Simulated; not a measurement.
## EuCo2Si2: which magnetic order is lowest: cost of one run

PBEsol with U = 6 eV on Eu f; plane-wave spin-polarised DFT, collinear, default PAW files, self-consistent single point. The cell holds 10 atoms.

The cell is doubled to 10 atoms to hold this order.

input.yaml reads:

```yaml
crystal:
  lattice:
    - [-1.94733528, 1.94733528, 5.06690221]
    - [3.89467056, -3.89467056, 10.13380442]
    - [1.94733528, 1.94733528, -5.06690221]
  atoms:
    - { symbol: Eu, position: [0.0, 0.0, 0.0], spin: 7.0 }
    - { symbol: Eu, position: [0.0, 0.5, 0.0], spin: -7.0 }
    - { symbol: Co, position: [0.75, 0.125, 0.5], spin: -2.0 }
    - { symbol: Co, position: [0.75, 0.625, 0.5], spin: 2.0 }
    - { symbol: Co, position: [0.25, 0.375, 0.5], spin: 2.0 }
    - { symbol: Co, position: [0.25, 0.875, 0.5], spin: -2.0 }
    - { symbol: Si, position: [0.36253935, 0.181269675, 0.0] }
    - { symbol: Si, position: [0.36253935, 0.681269675, 0.0] }
    - { symbol: Si, position: [0.63746065, 0.318730325, 0.0] }
    - { symbol: Si, position: [0.63746065, 0.818730325, 0.0] }
magnetization:
  spin_polarized: true
kpoints:
  mp_grid: { grid: [14, 7, 14] }
hamiltonian:
  xc: pbesol
  hubbard:
    sites: [{ species: Eu, l: f, u_eff: 6.0 }]
    projectors: ortho-atomic
scf:
  occupations: { method: fermi_dirac, width: 0.1 }
  lower_state_search: "off"
checkpoint:
  write: ground.run
  compress: false
  write_wavefunctions: false
  write_every: 100000
```

Command:

```sh
dft run input.yaml --threads 4 --pin off --max-ram 8192MiB --backend cpu --events-out ev --progress --plain --runs-dir out
```

The cutoff in use is 420 eV. For reference, a run of the same kind (10 atoms, 144 k-points, 84 bands, 3,041 plane waves and two spins; 20 SCF cycles) took 2.3 min and 2.8 GiB on the same hardware.

**Question.** How long does this run take on 4 threads of Arm Neoverse V1, shared host, and how much memory does it need?

A cutoff of 420 eV is a sphere of radius 10.5 Å⁻¹, so a cell of 154 Å³ holds about V·G³/6π² = 3,004 plane waves. Symmetry cuts the 14×7×14 mesh from 1372 to 372 points. The run has 372 k-points, 84 bands, 3,035 plane waves and two spins. Taking the work of a cycle as k-points × spins × bands × plane waves, that is 2.6 times the reference, or 5.9 min at the reference's 20 cycles. The run needed 21 SCF cycles, which makes it about 6.2 min. One copy of the wavefunctions takes 2.8 GiB at 16 bytes a coefficient, against 1.1 GiB in the reference; grids, projectors and work arrays come on top. Measured: about 3.4 min, with a peak of 6.2 GiB. The run was quicker than this simple count says.

[Logs and program files are shortened in this print: banners, set-up blocks, solver, clock and traceback lines can be left out without a mark of their own.]

[Logs are printed without paths, hosts, clocks, repeated set-up lines and the standing remarks that a program may print on its own settings, such as how far it seeks lower states.]

[Hosts, paths, dates, database ids (printed as entryN), source tags and the programs' standing remarks are cut or masked in the printed files.]

[Where a cell is said to come from a database of computed structures, the database is the Materials Project.]
